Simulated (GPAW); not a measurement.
## Near-edge structure at the O K edge of Cs2O (R-3m)

Aim: the dependence of the O K near-edge features of Cs2O (R-3m) on volume.

Calculated with GPAW 26.7.0; X-ray absorption from dipole matrix elements to empty bands, plane-wave PAW LDA.

## 1. Starting point

It takes space group R-3m (No. 166, trigonal). Conventional cell: a = 4.256 Å, b = 4.256 Å, c = 18.990 Å, α = 90.00°, β = 90.00°, γ = 120.00°. Cs has 3 O at 2.86 Å nearest. O has 6 Cs at 2.86 Å nearest. Farther neighbours and most contacts between anions are not listed.

Coordinates:

```xyz
3
Lattice="2.1280 1.2286 6.3300 -2.1280 1.2286 6.3300 0.0000 -2.4572 6.3300" Properties=species:S:1:pos:R:3 pbc="T T T"
Cs    0.0000    0.0000   14.1286
Cs    0.0000    0.0000    4.8614
O     0.0000    0.0000    0.0000
```

## 2. The field without a hole

A plain self-consistent run shows whether there is a gap, which decides the set-up of the core-hole run.

The input, scf.py:

```python
import numpy as np
from ase import Atoms
from ase.parallel import parprint, paropen
from gpaw import GPAW, PW, FermiDirac, Mixer, MixerDif, setup_paths
from gpaw.test import gen
setup_paths.insert(0, '.')
gen('O', name='nch1s', xcname='LDA', corehole=(1, 0, 0), write_xml=True)
from gpaw.mpi import world
world.barrier()

atoms = Atoms('Cs2O',
    cell=[[2.128, 1.22860137, 6.33],
     [-2.128, 1.22860137, 6.33],
     [0, -2.45720275, 6.33]],
    scaled_positions=[[0.744, 0.744, 0.744],
     [0.256, 0.256, 0.256],
     [0, 0, 0]],
    pbc=True)
atoms.calc = calc = GPAW(legacy_gpaw=True, mode=PW(500), xc='LDA', setups={2: 'nch1s'},
    kpts={'size': (7, 7, 7), 'gamma': True}, occupations=FermiDirac(0.05),
    charge=0, mixer=Mixer(0.1, 5, 50), maxiter=150,
    convergence={'density': 0.0001}, txt='scf.txt')
energy = atoms.get_potential_energy() + calc.get_reference_energy()
ef = calc.get_fermi_level()
out = dict(energy=energy, fermi=ef, forces=atoms.get_forces().tolist())
parprint(f'all-electron energy {energy:.4f} eV, Fermi level {ef:.4f} eV')
ev = np.array([[calc.get_eigenvalues(k, s) for k in range(len(calc.get_ibz_k_points()))] for s in range(calc.get_number_of_spins())])
out['homo'], out['lumo'], out['counts'] = ev[ev < ef].max(), ev[ev > ef].min(), sorted(set((ev < ef).sum((0, 2)).tolist()))
out['filled'] = (ev[:, 0] < ef).sum(1).tolist()
import json
with paropen('out.json', 'w') as f:
    json.dump(out, f)
```

Command:

```
$ OMP_NUM_THREADS=1 mpirun -n 2 gpaw python scf.py
```

Numbers of over 12 decimals in the logs are rounded to 6 here.

Log:

```text
Input parameters:
  convergence: {density: 0.0001}
  kpts: {gamma: True,
         size: (7, 7, 7)}
  maxiter: 150
  mixer: {backend: pulay,
          beta: 0.1,
          method: separate,
          nmaxold: 5,
          weight: 50}
  mode: {ecut: 500.0,
         name: pw}
  occupations: {fixmagmom: False,
                name: fermi-dirac,
                width: 0.05}
  setups: {2: nch1s}

Initialize ...

[... PAW data sets ...]

Reference energy: -425296.438600  # eV

Spin-paired calculation

[... convergence settings ...]
Symmetries present (total): 4
  [... symmetry matrices ...]

343 k-points: 7 x 7 x 7 Monkhorst-Pack grid
100 k-points in the irreducible part of the Brillouin zone
       k-points in crystal coordinates                weights
   0:     0.00000000    0.00000000    0.00000000          1/343
   1:     0.00000000    0.00000000    0.14285714          2/343
   2:     0.00000000    0.00000000    0.28571429          2/343
   3:     0.00000000    0.00000000    0.42857143          2/343
   4:     0.14285714   -0.14285714    0.00000000          2/343
   5:     0.14285714   -0.14285714    0.14285714          4/343
   6:     0.14285714   -0.14285714    0.28571429          4/343
   7:     0.14285714   -0.14285714    0.42857143          4/343
   8:     0.14285714    0.00000000   -0.42857143          4/343
   9:     0.14285714    0.00000000   -0.28571429          4/343
          ...
  99:     0.42857143    0.42857143    0.42857143          2/343

Wave functions: Plane wave expansion
  Cutoff energy: 500.000 eV
  Number of coefficients (min, max): 2503, 2555
  Pulay-stress correction: 0.000000 eV/Ang^3 (de/decut=0.000000)
  Using FFTW library
  Wavefunction extrapolation:
    Improved wavefunction reuse through dual PAW basis

Occupation numbers: Fermi-Dirac:
  width: 0.0500  # eV

Eigensolver
   Davidson(niter=2)

Densities:
  Coarse grid: 36*36*36 grid
  Fine grid: 72*72*72 grid
  Total Charge: 0.000000

Density mixing:
  Method: separate
  Backend: pulay
  Linear mixing parameter: 0.1
  old densities: 5
  Width of damping distribution: 1.1
  Damping of long wavelength oscillations: 50

[... Hamiltonian set-up ...]
Number of atoms: 3
Number of atomic orbitals: 14
Number of bands in calculation: 14
Number of valence electrons: 24
Bands to converge: occupied

... initialized

Initializing position-dependent things.

Density initialized from atomic densities
Creating initial wave functions:
  14 bands from LCAO basis set

       Cs

       Cs

       O

Atomic positions and initial magnetic moments

Positions:
   0 Cs    -0.000000   -0.000000   14.128560    ( 0.0000,  0.0000,  0.0000)
   1 Cs    -0.000000   -0.000000    4.861440    ( 0.0000,  0.0000,  0.0000)
   2 O      0.000000    0.000000    0.000000    ( 0.0000,  0.0000,  0.0000)

Unit cell:
           periodic     x           y           z      points  spacing
  1. axis:    yes    2.128000    1.228601    6.330000    36     0.1005
  2. axis:    yes   -2.128000    1.228601    6.330000    36     0.1005
  3. axis:    yes    0.000000   -2.457203    6.330000    36     0.1005

  Lengths:   6.790195   6.790195   6.790195
  Angles:   36.527664  36.527664  36.527664

Effective grid spacing dv^(1/3) = 0.1286

iter:   1   -14.729472
iter:   2   -12.575935   -0.95  -0.94
iter:   3   -11.123886   -0.71  -1.03
iter:   4   -12.055136   -0.82  -1.22
iter:   5   -11.196840   -1.65  -1.19
iter:   6   -10.853336   -1.16  -1.39
iter:   7   -10.890692   -1.54  -1.69
iter:   8   -10.870700   -2.76  -1.83
iter:   9   -10.834266   -2.22  -1.90
iter:  10   -10.837800   -3.00  -2.42
iter:  11   -10.833758c  -3.26  -2.37
iter:  12   -10.835318c  -3.32  -2.81
iter:  13   -10.833830c  -3.64  -2.65
iter:  14   -10.833867c  -4.63  -3.29
iter:  15   -10.833826c  -5.39  -3.30
iter:  16   -10.833823c  -5.75  -3.47
iter:  17   -10.833821c  -6.63  -3.69
iter:  18   -10.833820c  -6.86  -3.86
iter:  19   -10.833821c  -6.48  -3.92
iter:  20   -10.833820c  -6.48  -4.02c
iter:  21   -10.833820c  -7.74c -4.82c

Converged after 21 iterations.

Dipole moment: (0.000000, 0.000000, -0.000000) |e|*Ang

Energy contributions relative to reference atoms: (reference = -425296.438600)

Kinetic:         +2.813952
Potential:       +1.358637
External:        +0.000000
XC:             -14.984776
Entropy (-ST):   -0.000003
Local:           -0.021631
SIC:             +0.000000
--------------------------
Free energy:    -10.833821
Extrapolated:   -10.833820

Showing only first 2 kpts
 Kpt  Band  Eigenvalues  Occupancy
  0    10      4.49786    2.00000
  0    11      4.49786    2.00000
  0    12      6.07788    0.00082
  0    13      8.67745    0.00000

  1    10      4.47042    2.00000
  1    11      4.58392    2.00000
  1    12      6.65684    0.00000
  1    13      8.71910    0.00000

Fermi level: 5.68778

Gap: 0.978 eV
Transition (v -> c):
  (s=0, k=75, n=11, [0.43, 0.00, 0.00]) -> (s=0, k=0, n=12, [0.00, 0.00, 0.00])
Direct/indirect transitions are different
Direct gap: 1.580 eV
Transition at: (s=0, k=0, n=11, [0.00, 0.00, 0.00])

Forces in eV/Ang:
  0 Cs    0.00000    0.00000   -0.21079
  1 Cs    0.00000   -0.00000    0.21079
  2 O     0.00000    0.00000    0.00000
Scalar-relativistic atomic LDA calculation for O (Oxygen, Z=8)
Core hole in 1s state (1s occupation: 2.0)
300 radial gridpoints.
|------------------------------------------------|
|------------------------------------------------|
[... the atom generator's iteration count ...]

Energy contributions:
-------------------------
Kinetic:      +74.266897
XC:            -7.772280
Potential:   -141.018865
-------------------------
Total:        -74.524248

state      eigenvalue         ekin         rmax
-----------------------------------------------
1s^2.0 :   -18.772897    28.821965        0.130
2s^2.0 :    -0.872866     3.204810        0.874
2p^4.0 :    -0.337925     2.553337        0.813
-----------------------------------------------
(units: Bohr and Hartree)

Generating PAW setup
Kinetic energy of the core from tauc = 57.689706
Cutoffs:
rc(s)=1.300
rc(p)=1.130
rc(d)=1.170
rc(vbar)=1.300
rc(comp)=1.260
rc(nct)=1.300

Kinetic energy of the core states: 57.643930
Charge: 0.0
Core electrons: 2.0
Valence electrons: 6.0
Pseudo-core charge: 0.000776
Shape function alpha=6.299
Pseudo-electron charge 5.666261
state    eigenvalue         norm
--------------------------------
2s(2) :    -0.872866     1.079797
*s    :     0.127134
2p(4) :    -0.337925     0.876472
*p    :     0.662075
*d    :     0.000000
--------------------------------

Diagonalizing with gridspacing h=0.050

state   all-electron     PAW
-------------------------------
2s:      -0.872866    -0.873954
2p:      -0.337925    -0.341740
*d:                    0.050276
*f:                    0.077289
-------------------------------
all-electron energy -425307.2724 eV, Fermi level 5.6878 eV
```

Wall time 78 s (2 MPI ranks of Arm Neoverse V2, shared host); peak memory 0.25 GiB; 2.6 min of CPU time.

The mesh shows a gap of 0.98 eV, so the hole is first treated in a charged cell, without the excited electron.

## 3. Supercell without a hole, the energy reference

The photon energy needs a difference of total energies, so the cell and mesh of the coming hole run are first run without a hole.

scf.py, as its differences from that of step 2:

```diff
@@ -10,12 +10,18 @@
 
-atoms = Atoms('Cs2O',
-    cell=[[2.128, 1.22860137, 6.33],
-     [-2.128, 1.22860137, 6.33],
-     [0, -2.45720275, 6.33]],
-    scaled_positions=[[0.744, 0.744, 0.744],
-     [0.256, 0.256, 0.256],
-     [0, 0, 0]],
+atoms = Atoms('Cs6O3',
+    cell=[[0, -2.45720275, 6.33],
+     [0, 7.37160824, 0],
+     [-6.384, -3.68580412, 0]],
+    scaled_positions=[[0.232, 0.744, 0],
+     [0.232, 0.07733333, 0.66666667],
+     [0.232, 0.41066667, 0.33333333],
+     [0.768, 0.256, 0],
+     [0.768, 0.58933333, 0.66666667],
+     [0.768, 0.92266667, 0.33333333],
+     [0, 0, 0],
+     [0, 0.33333333, 0.66666667],
+     [0, 0.66666667, 0.33333333]],
     pbc=True)
-atoms.calc = calc = GPAW(legacy_gpaw=True, mode=PW(500), xc='LDA', setups={2: 'nch1s'},
-    kpts={'size': (7, 7, 7), 'gamma': True}, occupations=FermiDirac(0.05),
+atoms.calc = calc = GPAW(legacy_gpaw=True, mode=PW(500), xc='LDA', setups={6: 'nch1s'},
+    kpts={'size': (2, 2, 2), 'gamma': True}, occupations=FermiDirac(0.02),
     charge=0, mixer=Mixer(0.1, 5, 50), maxiter=150,
```

Log:

```text
Input parameters:
  convergence: {density: 0.0001}
  kpts: {gamma: True,
         size: (2, 2, 2)}
  maxiter: 150
  mixer: {backend: pulay,
          beta: 0.1,
          method: separate,
          nmaxold: 5,
          weight: 50}
  mode: {ecut: 500.0,
         name: pw}
  occupations: {fixmagmom: False,
                name: fermi-dirac,
                width: 0.02}
  setups: {6: nch1s}

Initialize ...

[...]
2s(2) :    -0.872866     1.079797
*s    :     0.127134
2p(4) :    -0.337925     0.876472
*p    :     0.662075
*d    :     0.000000
--------------------------------

Diagonalizing with gridspacing h=0.050

state   all-electron     PAW
-------------------------------
2s:      -0.872866    -0.873954
2p:      -0.337925    -0.341740
*d:                    0.050276
*f:                    0.077289
-------------------------------
all-electron energy -1275921.8058 eV, Fermi level 5.6347 eV
[key lines of the parts left out:]
Converged after 21 iterations.
Dipole moment: (-0.000000, -0.000000, -0.000000) |e|*Ang
Free energy:    -32.489962
Fermi level: 5.63474
```

It took 27 s on 2 MPI ranks; peak memory 0.28 GiB; 55 s of CPU time.

Reference energy: -1275921.806 eV with the cores included.

[end of part 1 of 3]

[Banner, clock and machine lines of the logs are left out without a mark of their own.]

[Logs are printed without paths, hosts, clocks, repeated set-up lines and the standing remarks that a program may print on its own settings, such as how far it seeks lower states.]

[Hosts, paths, dates, database ids (printed as entryN), source tags and the programs' standing remarks are cut or masked in the printed files.]

[Lists of maxima count a maximum above −3 eV only where it reaches 4 % of the highest in the window and stands out from its surroundings by 2 % of it (1.5 % where it reaches 55 %); shoulders and weaker maxima are passed over, and of the rest the first, up to two pre-edge ones and the few strongest are named.]
